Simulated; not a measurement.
# Decaying states in the gap of LiGeN, part 2 of 2

How good a tunnel barrier is LiGeN, and along which direction does it leak most?

PBE DFT, plane waves, PAW files (the session's first sound run).

So far, gap on path (eV): step 2 (band edges) 1.45.

## 5. Complex bands, plane (100), k-mesh 9×3×9

Level of this step: PBE DFT, plane waves, PAW files; complex bands by layer matching along the plane's normal.

The same for the (100) plane, at (0, 0), (-0.5, 0) and (0.1458, 0), to see how the decay depends on direction.

input.yaml reads:

```yaml
crystal:
  lattice:
    - [3.0124085355, 0.0, 0.0]
    - [0.0, 9.419459, 0.0]
    - [1.5062042677, 0.0, 2.6088223183]
  atoms:
    - { symbol: Li, position: [0.6666666667, 0.256608, 0.6666666667] }
    - { symbol: Li, position: [0.3333333333, 0.756608, 0.3333333333] }
    - { symbol: Ge, position: [0.0, 0.501977, 0.0] }
    - { symbol: Ge, position: [0.0, 0.001977, 0.0] }
    - { symbol: "N", position: [0.3333333333, 0.396777, 0.3333333333] }
    - { symbol: "N", position: [0.6666666667, 0.896777, 0.6666666667] }
kpoints:
  mp_grid: { grid: [9, 3, 9] }
scf:
  occupations: { method: fixed }
hamiltonian:
  xc: pbe
output:
  eigenvalues: true
  transmission:
    leads: [[0, 0]]
    kpoints: [[0.0, 0.0], [-0.5, 0.0], [0.1458, 0.0]]
    e_range: [-1.0, 2.45]
    de: 0.07
```

Command:

```
> dft run input.yaml --threads 2 --pin off --max-ram 4096MiB --backend cpu --events-out ev --progress --plain --runs-dir out
```

Numbers of over 12 decimals in the logs are rounded to 6 here.

The program printed:

```text
[...]
Crystal: 6 atoms, lattice volume = 74.026 Å³
Basis set: ecut = 420 eV, 1399 PW (Γ)
Bands: 28, of which v1, the nominal top of the filled ones, is band 22 counted from 1 (21 counted from 0)
Symmetry: 12 space group operations
[...]
k-points: 24 of 243 (time reversal used)
[...]
SCF iter   1: F=—  HF=-9769.105317 eV  |F-HF|=—  |Δ(HF+E_count)|=         —  Δρ=3.24e-3  dr2=1.04e-2  ethr=1.77e-3  ⟨swp⟩=4.8  Hψ=2396  notcnv=0  defer=96
[...]
SCF iter   6: F=-9769.102772 eV  HF=-9769.102772 eV  |F-HF|=7.41e-9  |Δ(HF+E_count)|=   8.11e-7  Δρ=7.05e-6  dr2=2.46e-8  ethr=2.27e-10  ⟨swp⟩=6.9  Hψ=2736  notcnv=0
SCF 1 converged in 6 iterations: F = -9769.102772 eV  dr2 = 2.46e-8
[...]
transmission: 4 of 12 steps passed
transmission: 8 of 12 steps passed
transmission: 12 of 12 steps passed
SCF converged after 6 iterations
Free energy (F): -9769.102772 eV
[...]
Internal energy: -9769.102772 eV  (E = F + TS)
E sigma→0 (E₀):  -9769.102772 eV
Fermi energy:    7.602829 eV
[...]
--- Band table (eV; the first three rows and the last of 24) ---
  k-point 0: bands = [... 18 lower, 6.5046, 6.5061, 6.5061, 7.3256, 10.1749, 11.1343, 14.8011, 15.2044, ... 2 higher]
  k-point 1: bands = [... 18 lower, 5.6583, 6.2739, 6.2916, 7.4527, 10.8118, 11.8790, 14.6548, 14.7195, ... 2 higher]
  k-point 2: bands = [... 18 lower, 5.7591, 5.7750, 5.7925, 7.6028, 11.4366, 12.2495, 12.7308, 13.3484, ... 2 higher]
  k-point 23: bands = [... 18 lower, 4.5097, 4.5097, 6.5717, 7.1230, 10.0568, 10.0568, 12.0172, 12.0172, ... 2 higher]
--- Transmission ---
  basis      : 245 plane waves across, 4 finite elements along
  points     : 3, as listed
[...]
crystal 0  : Ge2Li2N2, at the sites [0, 0], period 2.6088 Å: whole cells are its period
[...]
channels       : 0.000000e0 a spin
[...]
slowest decay  : 0.2454 /Å at (-0.5000, 0.0000)
```

Wall time 2.7 min (2 threads of Arm Neoverse N1, shared host); peak memory 0.78 GiB; 4 min of CPU time.

Numbers from this step:

| Item | Value |
| --- | --- |
| decay constant at the filling level, zone centre | 0.2467 Å⁻¹ |
| decay constant at the filling level, slowest listed point | 0.2454 Å⁻¹ |

K parallel (0, 0); values up to 1.5 1/Å, a degenerate pair printed once or twice; energies at which all values exceed this have no row. The Im kz of the slowest decaying states by energy, zero at the highest filled level on the SCF mesh:

```csv
energy (eV),decay 1 (Å⁻¹),decay 2 (Å⁻¹),decay 3 (Å⁻¹),decay 4 (Å⁻¹)
-1.0000,0.0307,0.0695,0.0768,0.169
-0.7200,0.126,0.145,0.274,0.318
-0.5100,0.142,0.177,0.302,0.385
-0.2300,0.207,0.286,0.325,0.450
-0.0200,0.224,0.241,0.335,0.488
0.2600,0.241,0.262,0.340,0.529
0.4700,0.246,0.250,0.327,0.338
0.7500,0.247,0.260,0.328,0.379
1.0300,0.234,0.245,0.266,0.377
1.2400,0.164,0.240,0.267,0.388
1.5200,0.228,0.266,0.372,0.456
1.7300,0.215,0.263,0.326,0.480
2.0100,0.187,0.198,0.255,0.521
2.2200,0.155,0.246,0.549,0.660
```

K parallel (0, 0). The Re kz of states that move upwards by energy, zero at the highest filled level on the SCF mesh:

```csv
energy (eV),channel 1 (Å⁻¹),channel 2 (Å⁻¹)
-1.00,-,-
-0.86,-1.10,-
-0.65,-1.01,-
-0.51,-0.959,-
-0.37,-0.904,-
-0.16,-0.807,0.253
-0.02,-0.690,0.484
0.12,-,-
0.33,-,-
0.47,-,-
0.61,-,-
0.82,-,-
0.96,-,-
1.10,-,-
1.31,-,-
1.45,-,-
1.59,-1.09,-
1.80,-1.01,-
1.94,-0.971,-
2.08,-0.937,-
2.29,-1.05,-0.892
2.43,-0.976,-0.863
```

K parallel (-0.5, 0); values up to 1.5 1/Å, a degenerate pair printed once or twice; energies at which all values exceed this have no row. Im kz of the slowest decaying states against energy, zero at the highest filled level on the SCF mesh:

```csv
energy (eV),decay 1 (Å⁻¹),decay 2 (Å⁻¹),decay 3 (Å⁻¹),decay 4 (Å⁻¹)
-1.00,0.0473,0.300,1.31,-
-0.86,0.308,1.30,-,-
-0.72,0.0763,0.307,0.319,1.28
-0.58,0.0983,0.306,0.327,1.27
-0.44,0.225,0.305,0.332,1.25
-0.30,0.290,0.304,0.334,1.23
-0.16,0.303,0.335,0.338,1.21
-0.02,0.300,0.335,0.376,1.19
0.12,0.296,0.334,0.409,1.17
0.26,0.290,0.332,0.437,1.15
0.40,0.283,0.328,0.463,1.12
0.54,0.273,0.324,0.487,1.10
0.68,0.261,0.318,0.510,1.07
0.75,0.254,0.315,0.522,1.06
0.89,0.236,0.308,0.544,1.02
1.03,0.213,0.299,0.565,0.991
1.17,0.182,0.288,0.580,0.961
1.31,0.137,0.275,0.588,0.938
1.45,0.0498,0.259,0.586,0.857
1.59,0.240,0.579,0.815,1.01
1.73,0.216,0.569,0.797,1.00
1.87,0.185,0.557,0.792,0.994
2.01,0.140,0.544,0.795,0.975
2.15,0.0571,0.531,0.808,0.947
2.29,0.517,0.844,0.896,-
2.43,0.503,0.862,-,-
```

K parallel (0.1458, 0); values up to 1.5 1/Å, a degenerate pair printed once or twice; energies at which all values exceed this have no row. Table of Im kz of the slowest decaying states by energy, zero at the highest filled level on the SCF mesh:

```csv
energy (eV),decay 1 (Å⁻¹),decay 2 (Å⁻¹),decay 3 (Å⁻¹),decay 4 (Å⁻¹)
-1.00,0.234,0.247,0.288,0.773
-0.86,0.102,0.259,0.271,0.278
-0.72,0.0942,0.246,0.279,0.292
-0.58,0.255,0.297,0.309,0.614
-0.44,0.290,0.311,0.323,0.540
-0.30,0.313,0.327,0.333,0.436
-0.16,0.183,0.329,0.343,0.367
-0.02,0.342,0.353,0.378,1.27
0.12,0.206,0.351,0.361,0.384
0.26,0.294,0.357,0.369,0.391
0.40,0.347,0.361,0.375,0.397
0.54,0.327,0.381,0.385,0.399
0.68,0.304,0.386,0.409,0.414
0.75,0.294,0.388,0.412,0.426
0.89,0.275,0.391,0.417,0.442
1.03,0.256,0.394,0.421,0.450
1.17,0.236,0.396,0.425,0.455
1.31,0.213,0.397,0.428,0.456
1.45,0.187,0.397,0.431,0.454
1.59,0.156,0.397,0.433,0.447
1.73,0.115,0.396,0.434,0.435
1.87,0.0407,0.394,0.416,0.435
2.01,0.388,0.391,0.436,0.555
2.15,0.350,0.387,0.436,0.572
2.29,0.303,0.381,0.435,0.589
2.43,0.245,0.375,0.434,0.605
```

At the listed wavevectors the last open channel is at -0.02 eV and the next at +1.52 eV on the grid. At +0.82 eV, the grid energy nearest the filling level (the middle of the gap on the SCF mesh), the slowest state at the listed wavevectors decays with κ = 0.245 Å⁻¹, its amplitude falling by e over 4.1 Å; the first such run, plane (001), gave 0.211 Å⁻¹.

## 6. A repeat with changed settings

This step: PBE DFT, plane waves, PAW files; complex bands by layer matching along the plane's normal; changed: output.transmission.temperature = 0, scf.max_iter = 50.

This run repeats an earlier one, its twin (the complex run, plane (001)), with two settings changed (scf.max_iter, output.transmission.temperature; files written aside). The setting was drawn as a possible misstep, on purpose. Where the input is shown as a difference, that is against the step before, not the twin.

input.yaml reads:

```yaml
crystal:
  lattice:
    - [3.0124085355, 0.0, 0.0]
    - [1.5062042677, 2.6088223183, 0.0]
    - [0.0, 0.0, 9.419459]
  atoms:
    - { symbol: Li, position: [0.6666666667, 0.6666666667, 0.743392] }
    - { symbol: Li, position: [0.3333333333, 0.3333333333, 0.243392] }
    - { symbol: Ge, position: [0.0, 0.0, 0.498023] }
    - { symbol: Ge, position: [0.0, 0.0, 0.998023] }
    - { symbol: "N", position: [0.3333333333, 0.3333333333, 0.603223] }
    - { symbol: "N", position: [0.6666666667, 0.6666666667, 0.103223] }
kpoints:
  mp_grid: { grid: [9, 9, 3] }
scf:
  occupations: { method: fixed }
  max_iter: 50
hamiltonian:
  xc: pbe
output:
  eigenvalues: true
  transmission:
    leads: [[0, 0]]
    kpoints: [[0.0, 0.0], [-0.5, 0.0], [0.151, -0.1458]]
    e_range: [-1.0, 2.45]
    de: 0.09
    temperature: 0
```

The program printed:

```text
Error: invalid value for `output.transmission.temperature`: must be finite and ≥ 1.2; got 0 K
```

Run time: 0.11 s. Hardware: 2 threads; peak memory 0.07 GiB.

The input was rejected at the start.

The program's message: “Error: invalid value for `output.transmission.temperature`: must be finite and ≥ 1.2; got 0 K”

The change that led to it: output.transmission.temperature = 0.

## 7. The same cell, other settings

This step: PBE DFT, plane waves, PAW files; complex bands by layer matching along the plane's normal; changed: kpoints.mp_grid.grid = [3, 3, 1], scf.convergence.dr2_threshold = 1e-08.

This run repeats an earlier one, its twin (the complex run, plane (001)), with two settings changed (kpoints.mp_grid.grid, scf.convergence.dr2_threshold; files written aside). It is meant to test whether the SCF mesh is converged and whether the numerical route changes the result or only the time. Where the input is shown as a difference, that is against the step before, not the twin.

Edit input.yaml of step 6 so:

```diff
@@ -13,6 +13,6 @@
 kpoints:
-  mp_grid: { grid: [9, 9, 3] }
+  mp_grid: { grid: [3, 3, 1] }
 scf:
   occupations: { method: fixed }
-  max_iter: 50
+  convergence: { dr2_threshold: 1.0e-08 }
 hamiltonian:
@@ -26,2 +26 @@
     de: 0.09
-    temperature: 0
```

The program printed:

```text
[...]
Crystal: 6 atoms, lattice volume = 74.026 Å³
Basis set: ecut = 420 eV, 1399 PW (Γ)
Bands: 28, of which v1, the nominal top of the filled ones, is band 22 counted from 1 (21 counted from 0)
Symmetry: 12 space group operations
[...]
k-points: 3 of 9
[...]
SCF iter   1: F=—  HF=-9768.354194 eV  |F-HF|=—  |Δ(HF+E_count)|=         —  Δρ=7.61e-3  dr2=5.25e-2  ethr=1.77e-3  ⟨swp⟩=4.7  Hψ=301  notcnv=0  defer=12
[...]
SCF iter   8: F=-9768.342164 eV  HF=-9768.342164 eV  |F-HF|=3.15e-10  |Δ(HF+E_count)|=   6.84e-9  Δρ=7.35e-7  dr2=3.70e-10  ethr=2.26e-11  ⟨swp⟩=1.0  Hψ=235  notcnv=0
SCF 1 converged in 8 iterations: F = -9768.342164 eV  dr2 = 3.70e-10
[...]
transmission: 12 of 36 steps passed
transmission: 24 of 36 steps passed
transmission: 36 of 36 steps passed
SCF converged after 8 iterations
Free energy (F): -9768.342164 eV
[...]
Internal energy: -9768.342164 eV  (E = F + TS)
E sigma→0 (E₀):  -9768.342164 eV
Fermi energy:    7.559525 eV
[...]
--- Band table (eV) ---
  k-point 0: bands = [... 18 lower, 6.6816, 6.6831, 6.6831, 7.4534, 10.2434, 11.2112, 14.8290, 15.3056, ... 2 higher]
  k-point 1: bands = [... 18 lower, 5.3966, 5.4432, 6.2906, 7.5595, 10.3821, 10.7094, 12.3249, 13.5196, ... 2 higher]
  k-point 2: bands = [... 18 lower, 4.6456, 4.6456, 6.3669, 7.5055, 10.1221, 10.1221, 11.9896, 11.9896, ... 2 higher]
--- Transmission ---
  basis      : 73 plane waves across, 12 finite elements along
  points     : 3, as listed
[...]
crystal 0  : Ge2N2Li2, at the sites [0, 0], period 9.4195 Å: whole cells are its period
[...]
channels       : 0.000000e0 a spin
[...]
slowest decay  : 0.2128 /Å at (-0.5000, 0.0000)
```

The job ended after 9.1 s (2 threads; peak memory 0.33 GiB; 13 s of CPU time).

Residual by cycle:

cycle, log10 residual and a bar from the least value:
```
        1       -1.3 ##############################
        2       -2.1 ###########################
        3       -2.7 #########################
        4       -3.4 ######################
        5       -4.6 ##################
        6       -6.2 ############
        7       -8.0 #####
        8       -9.4
```

The run finished with changed settings (kpoints.mp_grid.grid = [3, 3, 1] and scf.convergence.dr2_threshold = 1e-08); it serves as a test.

The two runs compared:

```csv
quantity,this run,sound run,difference
free energy (eV),-9768.3,-9769.1,0.761
Fermi energy (eV),7.5595,7.6028,-0.0433
gap on the k-mesh (eV),2.5626,1.6275,0.935
level to which the leads are filled (eV from the Fermi level),1.2813,0.81377,0.468
"decay constant at the filling level, zone centre (Å⁻¹)",0.21551,0.21144,0.00407
"decay constant at the filling level, slowest listed point (Å⁻¹)",0.2128,0.2114,0.00140
```

One result that differs is the gap on the k-mesh, 2.56 eV against 1.63 eV.

## 8. Summary of results

```
band gap                                         : 1.45 eV
least decay constant at mid-gap, normal to (001) : 0.211 Å⁻¹
least decay constant at mid-gap, normal to (100) : 0.245 Å⁻¹
least decay constant on a mesh, normal to (001)  : 0.208 Å⁻¹
```

**Reading.** With PBE, the slowest decay at the wavevectors tried is κ = 0.211 Å⁻¹, normal to (001). Through such a film the transmission near mid-gap falls as exp(−2κd), a factor of ten every 5.4 Å. The decay depends on direction: 1.2 times faster normal to (100). A free electron under a barrier of half the gap would need a mass of 0.23 mₑ to decay at this rate. A semilocal functional narrows gaps, so real decay constants are likely larger.

[Logs are printed without paths, hosts, clocks, repeated set-up lines and the standing remarks that a program may print on its own settings, such as how far it seeks lower states.]

[Hosts, paths, dates, database ids (printed as entryN), source tags and the programs' standing remarks are cut or masked in the printed files.]
